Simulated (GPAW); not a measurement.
Planning a run of GPAW 26.7.0 on TiO2 (C2/m). The input:

```python
import json
import numpy as np
from gpaw.mpi import world
from ase import Atoms
from gpaw import GPAW, PW, FermiDirac

atoms = Atoms(['Ti', 'Ti', 'Ti', 'Ti', 'O', 'O', 'O', 'O', 'O', 'O', 'O', 'O'],
    cell=[[6.1535771931, -1.8834685000, 0.0000000000],
      [6.1535771931, 1.8834685000, 0.0000000000],
      [-1.9283261078, 0.0000000000, 6.3289668713]],
    scaled_positions=[[0.8047140000, 0.8047140000, 0.7162380000],
      [0.0999290000, 0.0999290000, 0.7103980000],
      [0.1952860000, 0.1952860000, 0.2837620000],
      [0.9000710000, 0.9000710000, 0.2896020000],
      [0.0583525000, 0.0583525000, 0.3699790000],
      [0.6380690000, 0.6380690000, 0.7066030000],
      [0.1328115000, 0.1328115000, 0.0047090000],
      [0.9416475000, 0.9416475000, 0.6300210000],
      [0.7365115000, 0.7365115000, 0.3475000000],
      [0.8671885000, 0.8671885000, 0.9952910000],
      [0.2634885000, 0.2634885000, 0.6525000000],
      [0.3619310000, 0.3619310000, 0.2933970000]],
    pbc=(True, True, True))
calc = GPAW(mode=PW(600),
    xc='LDA',
    kpts={'size': (6, 6, 4), 'gamma': True},
    occupations=FermiDirac(0.001),
    nbands=-12,
    convergence={'density': 1e-6, 'bands': -3},
    maxiter=100,
    txt='gs.txt')
atoms.calc = calc
res = {'energy': atoms.get_potential_energy()}
kpts = calc.get_ibz_k_points()
res['kpts'] = kpts
res['eigenvalues'] = [calc.get_eigenvalues(kpt=k) for k in range(len(kpts))]
res['n_electrons'] = calc.get_number_of_electrons()
calc.write('gs.gpw')

if world.rank == 0:
    with open('result.json', 'w') as f:
        json.dump(res, f, default=lambda x: x.tolist())
```

```sh
mpirun -n 4 gpaw python run.py
```

**Question.** How long will it take on 4 MPI ranks of AMD EPYC 9R14 (Zen 4), shared host, and how much memory?

It took 2.4 min; on shared hardware allow 72 s to 4.8 min. Peak host memory was 1.5 GiB.

[Paths, hosts, dates, memory and timing lines, banners, echoed tables and standing remarks are left out of the program output.]

[Logs are printed without paths, hosts, clocks, repeated set-up lines and the standing remarks that a program may print on its own settings, such as how far it seeks lower states.]

[Runs of the session that timed out or met a known fault of the program may be left out.]

[Hosts, paths, dates, database ids (printed as entryN), source tags and the programs' standing remarks are cut or masked in the printed files.]
